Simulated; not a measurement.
# Charge state −1 of H_i (bond centre, by O) in MgO (Fm-3m), part 2 of 2

How does the lattice of MgO (Fm-3m) respond to H_i (bond centre, by O) at charge −1, and which states lie at the filling edge? The model is a cell of 32 host atoms with 1 H put in.

Plane-wave PAW DFT, LDA; relaxation and single points of a defect supercell at fixed charge in a uniform background.

So far: The starting structure; Relaxing the atoms, LDA.

## 3. Single point

Level of this step: plane-wave PAW DFT, LDA; single point of a charged defect supercell on the structure relaxed with LDA; PAW set soft_1.

Defect states can disperse in a cell of this size, so the energy is taken again at a 2×2×2 shifted mesh, on the relaxed structure. This run also reports how far each state near the gap is spread.

The sampling is now a 2×2×2 shifted mesh.

The input, qm1.point/input.yaml:

```yaml
crystal:
  checkpoint: "../qm1.relax.run"
  host: checkpoint
total_charge: -1
basis:
  ecutwfc: 420
  xc_grid: 2
hamiltonian:
  xc: lda
  pseudopotentials: { kind: paw, paw: { folder: soft_1 }, xc_functional: pbe }
kpoints:
  mp_grid: { grid: [2, 2, 2], shift: [0.5, 0.5, 0.5] }
scf:
  occupations: { method: fermi_dirac, width: 0.01 }
  max_iter: 100
output:
  forces: true
  eigenvalues: true
  charged_corrections:
    epsilon: 3.24
    static_epsilon: 10.37
    defect_position: [0.375, 0.375, 0.5]
  eigenstates: { localisation: true }
  populations: true
  band_densities: [{ bands: [v1, v1] }, { bands: [c1, c1] }]
  write_density: true
  write_potential: true
  volumetric_format: npy
checkpoint:
  write: "../qm1.point.run"
  compress: false
  write_wavefunctions: false
  write_every: 100000
```

Command:

```console
$ dft run input.yaml --threads 8 --pin off --max-ram 15073MiB --backend cpu --events-out ev --progress --plain --runs-dir out
```

Numbers of over 12 decimals in the logs are rounded to 6 here.

What it wrote:

```text
[...]
Warning: the atoms were moved onto the symmetric positions of the space group found under crystal.symmetry.tolerance 1.0e-5 (fractional; [...]
Warning: at least one further symmetry operation maps every atom of the structure, as the run holds it, onto an atom to within 2.57e-5 (fractional), and is not used: no operation is sought that the atoms, as the run holds them, miss by more than 2.00e-5, [...]
Warning: 12 further operations each map every atom onto an atom to within the bar at which the run's group was sought, crystal.symmetry.tolerance = 1.0e-5 (fractional) or twice it, and were not used: together with those that the run uses (6 unitary) they do [...]
crystal.checkpoint: the structure is that of <dir>, a `relax` run, at its step 15: its result, under lda at a charge of -1 e; 33 atoms read, 0 with a starting moment; no density is read with it (checkpoint.read); crystal.structure_sha256 for this input is
[...]
Crystal: 33 atoms, lattice volume = 288.088 Å³
Basis set: ecut = 420 eV, 5481 PW (Γ), exchange–correlation on 100×100×100 points (8 copies of the dense FFT grid, shifted against one another)
Bands: 162, of which v1, the nominal top of the filled ones, is band 129 counted from 1 (128 counted from 0)
Symmetry: 6 space group operations
[...]
k-points: 2 of 8 (time reversal used)
[...]
SCF iter   1: F=—  HF=-39363.174219 eV  |F-HF|=—  |Δ(HF+E_count)|=         —  Δρ=6.83e-2  dr2=9.25e0  ethr=3.10e-3  ⟨swp⟩=6.0  Hψ=1279  notcnv=0  defer=7
[...]
SCF iter   9: F=-39361.454672 eV  HF=-39361.454672 eV  |F-HF|=5.97e-9  |Δ(HF+E_count)|=   6.09e-8  Δρ=3.15e-6  dr2=1.89e-8  ethr=3.88e-11  ⟨swp⟩=15.0  Hψ=2752  notcnv=0
SCF 1 converged in 9 iterations: F = -39361.454672 eV  dr2 = 1.89e-8
[...]
SCF converged after 9 iterations
Free energy (F): -39361.454672 eV
[...]
Internal energy: -39361.454672 eV  (E = F + TS)
E sigma→0 (E₀):  -39361.454672 eV
Fermi energy:    12.839075 eV
[...]
--- Forces (eV/Å), atoms counted from 1 ---
  atom   1  Mg     0.14879353     0.14879353     0.14885465
  atom   2  Mg    -0.00482902     0.05012450     0.00482902
  [... 3 atoms left out ...]
  atom   6  Mg    -0.14881168    -0.14881168     0.14881168
  atom   7  Mg    -0.14885465     0.14879353    -0.14879353
  [... 2 atoms left out ...]
  atom  10  Mg     0.14879353    -0.14885465    -0.14879353
  [... 1 atom left out ...]
  atom  12  Mg    -0.05009269     0.00477347     0.00474219
  [... 2 atoms left out ...]
  atom  15  Mg     0.00477347    -0.05009269     0.00474219
  [... 2 atoms left out ...]
  atom  18  O      0.14048098    -0.14045149    -0.14048098
  [... 4 atoms left out ...]
  atom  23  O      0.04529202    -0.00535422     0.00535422
  [... 2 atoms left out ...]
  atom  26  O     -0.00535422     0.04529202     0.00535422
  atom  27  O      0.14048098     0.14048098     0.14045149
  [... 5 atoms left out ...]
  atom  33  H     -0.00014679    -0.00014679     0.00014679
  max |Σ_I F_I| component: 1.05e-7 eV/Å
--- Charged-cell corrections in eV (Makov–Payne, q = -1.000 e, ε = 3.240 of the electrons, 10.370 with the ions) ---
[...]
E_corr1          = +0.971855  (monopole, q²α_M/2εL)
  F Makov-Payne    = n/a  (the rows are of the electrons' constant alone; dft place-levels tells what screens the charge)
[...]
--- Band table (eV) ---
[...]
--- Löwdin populations: 33 sites ---
  site symbol       q [e]
     0     Mg      8.4748
     1     Mg      8.4728
  [... 3 atoms left out ...]
     5     Mg      8.4748
     6     Mg      8.4748
  [... 2 atoms left out ...]
     9     Mg      8.4748
  [... 1 atom left out ...]
    11     Mg      8.4728
  [... 2 atoms left out ...]
    14     Mg      8.4728
  [... 2 atoms left out ...]
    17      O      7.4027
  [... 4 atoms left out ...]
    22      O      7.3877
  [... 2 atoms left out ...]
    25      O      7.3877
    26      O      7.4027
  [... 5 atoms left out ...]
    32      H      1.7086
  spilling = 0.009516 (of n_electrons = 258.000000)
--- Band densities, each state counted as filled ---
  window                                       electrons  max residual (eV)  cut levels
  bands: [v1, v1]                               2.000000             3.3e-9           0
  bands: [c1, c1]                               2.000000             2.6e-4           1
```

Elapsed: 3.4 s, on 8 threads of Intel Xeon at 2.80GHz (Skylake/Cascade Lake), shared host; peak memory 0.8 GiB; 20 s of CPU time.

Under LDA at a 2×2×2 shifted mesh the largest force component on this structure is 0.15 eV/Å, so it isn't at rest in these settings.

States next to the filling edge at the first k-point, on the run's own zero (eigenstates.tsv). The participation number counts the atoms that a state is spread over, of 33; bands count from 0.

```tsv
spin	band	energy (eV)	occupation	participation	largest share on	share
both	123	7.836	2.00	15.7	O23	0.11
both	124	7.836	2.00	15.4	O19	0.08
both	125	8.001	2.00	11.7	O22	0.19
both	126	8.001	2.00	12.5	O21	0.17
both	127	8.001	2.00	12.5	O18	0.15
both	128	11.035	2.00	4.9	H33	0.38
both	129	15.454	0.00	29.7	O17	0.05
both	130	15.454	0.00	29.3	O30	0.06
both	131	15.454	0.00	29.3	O32	0.06
both	132	16.254	0.00	31.3	Mg1	0.04
both	133	17.583	0.00	24.0	Mg6	0.10
```

Under LDA at the first k-point of a 2×2×2 shifted mesh, the highest filled state is spread over 5 of 33 atoms, and the lowest empty one, 4.42 eV above it, is spread over 30 of 33 atoms.

Valence electrons by atom (Löwdin), nearest atoms first, with the excess over far atoms of the same element, which can also hold differences between inequivalent host sites (the log counts sites from 0):

```tsv
atom	distance from the centre (Å)	electrons	excess
Mg6	1.02	8.475	0.002
O27	1.21	7.403	0.013
H33	1.43	1.709	-
Mg7	2.27	8.475	0.002
Mg10	2.27	8.475	0.002
O23	2.33	7.388	-0.002
O26	2.34	7.388	-0.002
Mg12	2.38	8.473	0.000
```

Smooth density of the highest filled band in the ab plane at fractional z = 0.500, through the centre, with atoms of Mg and O within 0.45 Å of it.

Ten steps, logarithmic in the rise over the least value, from '_' (0.00 Å⁻³) to '@' (0.47 Å⁻³), each cell a mean:
```
..____________________________________..
________________________________________
________________________________________
________..::::__________________________
________..--..__________________________
________....____________________________
________________________....____________
________________..----..________________
________________--##@@**________________
______________..++@@@@**..______________
________________==####==________________
________________..::::..________________
__________....________________....______
________..__..______________..--::______
________......______________..::..______
________________________________________
________________________________________
..______________________________________
::..__________________________________..
```
Columns run along a (7.2 Å), rows up along b (7.2 Å). Atoms in or near the plane, at fractional coordinates: Mg at (0.00, 0.50), Mg at (0.25, 0.25), Mg at (0.50, 0.00), Mg at (0.76, 0.76), O at (0.00, 0.00), O at (0.25, 0.75), O at (0.54, 0.54), O at (0.75, 0.25).

Smooth density of the lowest empty band in the ab plane at fractional z = 0.500, through the centre, with atoms of Mg and O within 0.45 Å of it.

Ten steps, logarithmic in the rise over the least value, from '0' (0.10 × 1e-2 Å⁻³) to '9' (9.30 × 1e-2 Å⁻³), each cell a mean:
```
96245443234355665269
42454322334455554235
35531331345555543222
55426872355544333455
65359972455443443456
55258852444331334555
54224324432211244555
43222344335631345554
43344443157742455543
43444442156623555534
33444431023224444433
44444431001344322223
44443322334442465124
55543433444424897234
55433434444315996145
43333344444314762344
22234444443321234542
76235544333334555425
98335544334345665359
```
Columns run along a (7.2 Å), rows up along b (7.2 Å). Atoms in or near the plane, at fractional coordinates: Mg at (0.00, 0.50), Mg at (0.25, 0.25), Mg at (0.50, 0.00), Mg at (0.76, 0.76), O at (0.00, 0.00), O at (0.25, 0.75), O at (0.54, 0.54), O at (0.75, 0.25).

Valence density in the ab plane at fractional z = 0.500, through the centre, with atoms of Mg and O within 0.45 Å of it. It is the smooth field of the valence electrons, not physical close to the nuclei.

Values in e/Å³, 10 rows by 16 columns, each cell a mean:
```
 3  1  0  0  0  0  1  7  7  1  0  0  0  0  1  3
 0  0  0  1  2  1  0  0  0  0  0  1  5  2  0  0
 0  0  1  5  6  2  0  0  0  0  1 10 16  3  0  0
 0  0  1  1  1  0  0  0  1  1  0  1  1  0  0  0
14  3  0  0  0  0  0  2  5  3  1  0  0  0  0  8
 6  1  0  0  0  0  0  2  2  1  0  0  0  0  1  7
 0  0  0  1  5  2  0  0  0  0  0  1  2  1  0  0
 0  0  1 11 17  3  0  0  0  0  1  5  6  2  0  0
 1  1  0  1  1  0  0  0  0  0  1  1  1  0  0  0
 5  2  0  0  0  0  0  6 14  3  0  0  0  0  1  3
```
Columns run along a (7.2 Å), rows up along b (7.2 Å). Atoms in or near the plane, at fractional coordinates: Mg at (0.00, 0.50), Mg at (0.25, 0.25), Mg at (0.50, 0.00), Mg at (0.76, 0.76), O at (0.00, 0.00), O at (0.25, 0.75), O at (0.54, 0.54), O at (0.75, 0.25).

## 4. A series in k-mesh

The input, qm1.s0/input.yaml:

```yaml
crystal:
  checkpoint: "../qm1.relax.run"
  host: checkpoint
total_charge: -1
basis:
  ecutwfc: 420
  xc_grid: 2
hamiltonian:
  xc: lda
  pseudopotentials: { kind: paw, paw: { folder: soft_1 }, xc_functional: pbe }
kpoints:
  mp_grid: { grid: [1, 1, 1] }
scf:
  occupations: { method: fixed }
  max_iter: 100
output:
  forces: true
  eigenvalues: true
  charged_corrections:
    epsilon: 3.24
    static_epsilon: 10.37
    defect_position: [0.375, 0.375, 0.5]
checkpoint:
  write: "../qm1.s0.run"
  compress: false
  write_wavefunctions: false
  write_every: 100000
```

Single points on the same structure, on Intel Xeon at 2.80GHz (Skylake/Cascade Lake), shared host:

```tsv
setting	threads	energy less the last (eV)	largest force (eV/Å)	SCF cycles	time	peak memory (GiB)
1x1x1 Gamma	8	0.3012	0.001	9	1.3 s	0.47
1x1x1 quarter point	8	0.1167	0.157	9	2 s	0.60
1x1x1 zone corner	8	0.0745	0.187	9	1.5 s	0.56
2x2x2 Gamma	8	0.0036	0.143	9	2.4 s	1.0
3x3x3 Gamma	8	0.0000	0.146	9	5 s	1.5
```

From the caveats of place-levels on the LDA run of this state at a 2×2×2 shifted mesh, each cut to its opening words:

- charge −1: how wide its charge is, is not read beside other atoms or cores, and a band state would take no correction
- charge −1: the host's ions (past the first shell or, of a walk that freed a part, those that it held) aren't shown at rest: they stand up to 0.249 Å off their sites, 0.98 [...]
- charge −1: its displacements don't fall off away from the defect: farther atoms stand 0.038 Å off the host's places

## 5. Outcome

```yaml
charge: −1
total_moment: none, the run has no spin polarisation
energy_gained_in_the_first_finished_relaxation_of_this_state_as_set_up: 7.00 eV, from the start as set up
largest_displacement_from_the_places_given_at_the_start: 1.43 Å
neighbours_of_h33: Mg 1.76, Mg 1.76, Mg 1.76, Mg 1.76, O 2.05, O 2.05, O 2.05, O 2.05 Å
correction_by_place_levels_image_charge_and_alignment_lda: 0.20 eV
highest_filled_state_at_the_first_k_point: spread over 5 of 33 atoms
lowest_empty_state_at_the_first_k_point: 4.42 eV above it, spread over 30 of 33 atoms
```

In words: At charge −1 the cell relaxes by 7.00 eV from its start (a figure that depends in part on that start) in its first finished relaxation; after the last one (LDA) atoms stand up to 1.43 Å from the places given at the start; at the first k-point the highest filled state is spread over 5 of 33 atoms and the lowest empty one lies 4.42 eV above it. place-levels (LDA) holds charge −1 at 0 μB, and puts (0/−1) at 2.72 eV (with band filling) (no change of the lowest state) above the valence top, with a gap of 5.03 eV. The energy fell by 7.001 eV from the randomly displaced start; against the sites as typed, H33 ends farthest off, by 1.43 Å. H33 ends 1.43 Å from where it was put, so the defect's name tells the start alone. Against a neutral run at the same places, place-levels reads the difference in charge as narrow (0.88 Å where it is widest against the cell, wide from 1.02 Å); the carrier so read can be that of either run. Limits: the images are only 7.2 Å apart; LDA makes the gap too small and tends to spread out bound carriers; force components of up to 0.15 eV/Å remain in a run at the final settings.

[Logs are printed without paths, hosts, clocks, repeated set-up lines and the standing remarks that a program may print on its own settings, such as how far it seeks lower states.]

[Hosts, paths, dates, database ids (printed as entryN), source tags and the programs' standing remarks are cut or masked in the printed files.]

[A defect's name tells the site on which it was built; relaxed atoms can leave that site.]

[For some hosts the program warned that the k-mesh of the response run may be too coarse for force constants and the static dielectric constant; such warnings are not shown here.]
